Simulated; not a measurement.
# Angle-resolved view of monolayer TlF, part 2 of 2

Aim: the bands that angle-resolved photoemission would see on monolayer TlF, and the vacuum level.

DFT, PBE, plane-wave PAW, default files, scalar-relativistic (the session's first sound run).

So far, gap on the k-mesh (eV): step 2 (relaxation) 2.71.

### Step 3. Bands by layer (continued)

Window up to 8.0 eV. Shell moments, by row:

```
element  shell  occupied states an atom  centre of occupied part (eV)  rms width of occupied part (eV)  centre up to the window's top (eV)  rms width up to the window's top (eV)
     Tl     6s                    1.867                        -3.353                            2.237                              -2.785                                   3.08
     Tl     6p                   0.5554                        -6.089                            6.958                               3.774                                  4.281
     Tl     5d                    9.994                        -9.545                            0.626                              -9.538                                 0.7107
      F     2s                     1.92                        -20.39                            2.374                              -19.46                                  5.271
      F     2p                     5.62                        -2.377                            1.239                              -1.973                                  2.109
```

Recipe: projected DOS times atomic cross section and asymmetry factor (unpolarised light, 60° from the beam), occupied states only, Fermi edge at 300 K, a Lorentzian width of 0.05 eV growing by 0 eV per eV of binding energy, and a resolution of 0.35 eV. Each atom is damped by exp[−depth/(λ cos θ)], θ = 0° from the normal, λ from the universal curve. Curves are cut 10 eV under the photon energy, above any shell that the free atom's threshold puts out of reach, or at the lower edge of the window: 8.3 eV at 21.2 eV, 22.6 eV at 100 eV, 22.6 eV at 1486.7 eV and 22.6 eV at 5414.7 eV. Matrix elements of the solid and inelastic losses aren't modelled, nor non-dipole terms, which matter above 3 keV.

Share of each shell in the spectrum's area (%), by photon energy:

```
shell  21.2 eV  100 eV  1486.7 eV  5414.7 eV
Tl 6s      3.3     0.4        2.2        4.6
Tl 6p      2.5     0.1        0.3        0.6
Tl 5d      0.0    49.2       88.1       90.4
 F 2s      0.0     9.5        7.7        4.1
 F 2p     94.2    40.8        1.8        0.3
```

Regions along c: top from 8.0 to 11.5 Å, middle from 7.0 to 8.0 Å.

States with weight above 0.08 nearest the zero at S of the zone, within the window kept, -5.0 to 5.4 eV (levels that the program groups as degenerate share a row):

```
E (eV)  weight, total  weight, top  weight, middle
 -4.98           1.00         0.20            0.58
 -2.08           1.00         0.18            0.63
 -1.98           1.00         0.05            0.90
  0.00           1.00         0.12            0.75
  3.11           1.00         0.30            0.40
  3.52           1.00         0.47            0.06
```

States with weight above 0.08 nearest the zero at Γ of the zone, within the window kept, -5.0 to 5.4 eV (levels that the program groups as degenerate share a row):

```
E (eV)  weight, total  weight, top  weight, middle
 -4.07           1.00         0.28            0.44
 -2.66           1.00         0.06            0.87
 -2.41           1.00         0.06            0.88
 -2.39           1.00         0.21            0.57
  2.71           1.00         0.42            0.13
  4.52           1.00         0.24            0.01
```

States with weight above 0.08 nearest the zero at N of the zone, within the window kept, -5.0 to 5.4 eV (levels that the program groups as degenerate share a row):

```
E (eV)  weight, total  weight, top  weight, middle
 -3.27           1.00         0.08            0.83
 -3.16           1.00         0.09            0.82
 -2.41           1.00         0.27            0.46
 -2.07           1.00         0.18            0.63
  4.99           1.00         0.47            0.06
  5.07           1.00         0.25            0.49
```

States with weight above 0.08 nearest the zero at P of the zone, within the window kept, -5.0 to 5.4 eV (levels that the program groups as degenerate share a row):

```
E (eV)  weight, total  weight, top  weight, middle
 -3.27           1.00         0.08            0.83
 -3.16           1.00         0.09            0.82
 -2.41           1.00         0.27            0.46
 -2.07           1.00         0.18            0.63
  4.99           1.00         0.47            0.06
  5.07           1.00         0.25            0.49
```

The largest force component on a free atom is 0.000 eV/Å, so the atoms are at rest for these settings too.

### Step 4. With spin–orbit coupling

This step: DFT, PBE, plane-wave PAW, default files, with spin-orbit coupling.

Spin–orbit coupling splits and shifts levels of heavy atoms, so the bands are solved again with spinors.

The input, input.yaml:

```yaml
crystal:
  lattice:
    - [3.7758252409, 0.0, 0.0]
    - [-0.222641726, 3.7692554851, 0.0]
    - [0.0, 0.0, 15.0]
  atoms:
    - { symbol: Tl, position: [0.5, 0.5, 0.5] }
    - { symbol: F, position: [0.0, 0.0, 0.5] }
kpoints:
  mp_grid: { grid: [8, 8, 1] }
  band_path:
    path:
      - [[0.5, 0.0, 0.0], [0.0, 0.0, 0.0], [0.5, -0.5, 0.0]]
      - [[0.5, 0.5, 0.0], [0.0, 0.0, 0.0]]
    npoints: 20
scf:
  occupations: { method: fermi_dirac, width: 0.02 }
  n_extra_bands: 16
hamiltonian:
  xc: pbe
  pseudopotentials: { kind: paw_fr }
output:
  forces: true
  write_potential: true
  volumetric_format: []
  fatbands: true
magnetization:
  noncollinear: true
  spin_orbit: true
```

Launch:

```console
$ dft run input.yaml --threads 2 --pin off --max-ram 4096MiB --backend cpu --events-out ev --progress --plain --runs-dir out
```

Run time: 51 s. Hardware: 2 threads of Arm Neoverse V2, shared host; peak memory 0.77 GiB; 1.7 min of CPU time.

This step gave:

```yaml
free_energy: -12288.5475 eV
fermi_energy: -1.475 eV
gap_on_the_k_mesh: 2.640 eV
gap_on_the_path: 2.640 eV
least_direct_gap_on_the_path: 2.705 eV
valence_top_on_path: 0 eV
ionisation_potential_upper_face: 4.901 eV
upper_vacuum_level_less_the_lowest_empty_level_kohn_sham_affinity: 2.261 eV
ionisation_potential_lower_face: 4.901 eV
```

The electronic bands at the labelled points (eV, zero at the valence-band maximum; v1 is the highest filled band, c1 the lowest empty one):

```
    point     v4     v3     v2     v1    c1    c2
        S  -1.99  -1.99   0.00   0.00  2.71  2.71
  halfway  -2.25  -2.25  -1.38  -1.38  2.91  2.91
        Γ  -2.43  -2.43  -2.40  -2.40  2.64  2.64
  halfway  -2.19  -2.19  -1.01  -1.01  3.27  3.27
        N  -2.38  -2.38  -2.09  -2.09  4.26  4.26
jump to P  -2.38  -2.38  -2.09  -2.09  4.26  4.26
  halfway  -2.15  -2.15  -0.57  -0.57  3.27  3.27
        Γ  -2.43  -2.43  -2.40  -2.40  2.64  2.64
```

The two runs compared:

```
                                                                quantity  this run  base run  difference
                                   ionisation potential, upper face (eV)    4.9005    4.8672      0.0333
upper vacuum level less the lowest empty level (Kohn–Sham affinity) (eV)    2.2608    2.1537       0.107
                                                  gap on the k-mesh (eV)    2.6397    2.7135     -0.0738
```

One result that differs is the upper vacuum level less the lowest empty level (Kohn–Sham affinity), 2.26 eV against 2.15 eV.

### Step 5. Maps in the surface zone

This step: DFT, PBE, plane-wave PAW, default files, scalar-relativistic.

Analysers record intensity over the zone at fixed energy, so the same weights are taken on a square grid of wave vectors.

The input, input.yaml:

```yaml
crystal:
  lattice:
    - [3.7758252409, 0.0, 0.0]
    - [-0.222641726, 3.7692554851, 0.0]
    - [0.0, 0.0, 15.0]
  atoms:
    - { symbol: Tl, position: [0.5, 0.5, 0.5] }
    - { symbol: F, position: [0.0, 0.0, 0.5] }
kpoints:
  mp_grid: { grid: [8, 8, 1] }
scf:
  occupations: { method: fermi_dirac, width: 0.02 }
  n_extra_bands: 8
hamiltonian:
  xc: pbe
  pseudopotentials: { kind: paw }
output:
  forces: true
  write_potential: true
  volumetric_format: []
  eigenstates:
    kpoints:
      - [0.3786267, 0.4163472, 0.0]
      - [0.4304079, 0.4132939, 0.0]
      - [0.482189, 0.4102407, 0.0]
      - [-0.4660299, 0.4071874, 0.0]
      - [-0.4142488, 0.4041341, 0.0]
      - [-0.3624677, 0.4010808, 0.0]
      # [... 305 more points ...]
      - [-0.0517811, 0.0030533, 0.0]
      - [0.0, 0.0, 0.0]
    e_range: [-3.0, 1.5]
    unfold:
      supercell_matrix: [[1, 0, 0], [0, 1, 0], [0, 0, 1]]
      layers: { axis: 3, edges: [0.233333, 0.466667, 0.533333, 0.534, 0.766667] }
```

It took 19 s on 2 threads; peak memory 0.82 GiB.

Numbers from this step:

| Item | Value |
| --- | --- |
| free energy | -12252.8972 eV |
| Fermi energy | -1.407 eV |
| gap on the k-mesh | 2.714 eV |
| ionisation potential, upper face | 4.867 eV |
| upper vacuum level less the lowest empty level (Kohn–Sham affinity) | 2.154 eV |
| ionisation potential, lower face | 4.867 eV |

A(k, E = -0.30 eV), top over kx and ky. Zero: valence-band maximum; centre [0, 0, 0]; axes [1, 0, 0], [0, 1, 0].

Values in eV⁻¹, 12 rows by 16 columns, each cell a mean:
```
0.002 0.001 0.002 0.004 0.014 0.179 0.323 0.106 0.128 0.238 0.023 0.004 0.002 0.000 0.000 0.001
0.000 0.000 0.000 0.002 0.005 0.135 0.266 0.085 0.056 0.312 0.181 0.007 0.002 0.000 0.000 0.000
0.002 0.001 0.000 0.002 0.004 0.012 0.056 0.271 0.153 0.248 0.138 0.019 0.006 0.003 0.001 0.002
0.010 0.006 0.004 0.004 0.004 0.004 0.003 0.003 0.003 0.008 0.018 0.031 0.048 0.055 0.020 0.008
0.163 0.126 0.115 0.011 0.004 0.002 0.001 0.001 0.001 0.001 0.003 0.015 0.154 0.227 0.209 0.092
0.252 0.122 0.302 0.078 0.003 0.001 0.001 0.001 0.001 0.001 0.001 0.004 0.101 0.172 0.097 0.138
0.138 0.097 0.172 0.101 0.004 0.001 0.001 0.001 0.001 0.001 0.001 0.003 0.078 0.302 0.122 0.252
0.092 0.209 0.227 0.154 0.015 0.003 0.001 0.001 0.001 0.001 0.002 0.004 0.011 0.115 0.126 0.163
0.008 0.020 0.055 0.048 0.031 0.018 0.008 0.003 0.003 0.003 0.004 0.004 0.004 0.004 0.006 0.010
0.002 0.001 0.003 0.006 0.019 0.138 0.248 0.153 0.271 0.056 0.012 0.004 0.002 0.000 0.001 0.002
0.000 0.000 0.000 0.002 0.007 0.181 0.312 0.056 0.085 0.266 0.135 0.005 0.002 0.000 0.000 0.000
0.001 0.000 0.000 0.002 0.004 0.023 0.238 0.128 0.106 0.323 0.179 0.014 0.004 0.002 0.001 0.002
```
Columns: kx (Å⁻¹) from -1.03 to 1.03; rows upwards: ky (Å⁻¹) from -1.03 to 1.03.

A(k, E = -0.80 eV), top over kx and ky. Zero: valence-band maximum; centre [0, 0, 0]; axes [1, 0, 0], [0, 1, 0].

Ten even steps from '0' (0.000 eV⁻¹) to '9' (0.902 eV⁻¹):
```
0000007000000000700000000
0000000100000000110000000
0000000900000000020000000
0000000100000000070000000
0000000020000000002000000
0000000081000000002100000
0000000011101420000180000
6100000000000005100000295
0029620000000000210000002
0000061000000000040000000
0000010000000000002000000
0000000000000000003000000
0000000000000000000000000
0000003000000000000000000
0000002000000000000100000
0000000400000000001600000
2000000120000000000269200
5920000015000000000000016
0000810000241011100000000
0000012000000001800000000
0000002000000000200000000
0000000700000000010000000
0000000200000000090000000
0000000110000000010000000
0000000070000000007000000
```
Columns: kx (Å⁻¹) from -1.03 to 1.03; rows upwards: ky (Å⁻¹) from -1.03 to 1.03.

Levels are drawn here with a half width of 0.05 eV, so heights of A(k,E) don't compare between steps with other widths.

In the map at -0.30 eV the intensity peaks 0.79 Å⁻¹ from the map's centre (the map runs past the first zone), and 7 % of the points pass 30 % of that peak; the grid step of 0.09 Å⁻¹ is coarse against sharp contours.

### Step 6. Outcome

- ionisation potential: 4.87 eV
- electron affinity (Kohn–Sham): 2.15 eV

**Reading.** The valence top of monolayer TlF lies 4.87 eV below the vacuum and the lowest empty level 2.15 eV without spin–orbit coupling (4.90 and 2.26 eV with it). The gap on the path is indirect, from S to Γ; with spin–orbit coupling it is indirect, from S to Γ, 2.64 eV. At 1486.7 eV the valence spectrum has its highest listed peak within 13 eV at 9.6 eV (Tl 5d). The shell named is the one with most of the intensity, cross sections included, not always the one with most states there. With spin-orbit coupling on, the ionisation potential moves from 4.87 to 4.90 eV. The in-plane lattice is the parent's, not this functional's own, and band edges are sensitive to such strain. Semilocal functionals put filled localised shells such as Tl 5d too near the top of the filled states. Runs of this task that aren't shown: a run on the same cell and settings as one shown. The affinity uses the Kohn–Sham gap, which is too small, so the true affinity is lower and the true ionisation potential usually higher.

[Logs are printed without paths, hosts, clocks, repeated set-up lines and the standing remarks that a program may print on its own settings, such as how far it seeks lower states.]

[Hosts, paths, dates, database ids (printed as entryN), source tags and the programs' standing remarks are cut or masked in the printed files.]

[Maps of the electrostatic potential energy from the program leave out the sawtooth potential of an applied field or a dipole correction, so their vacuum need not be flat; work functions include it.]
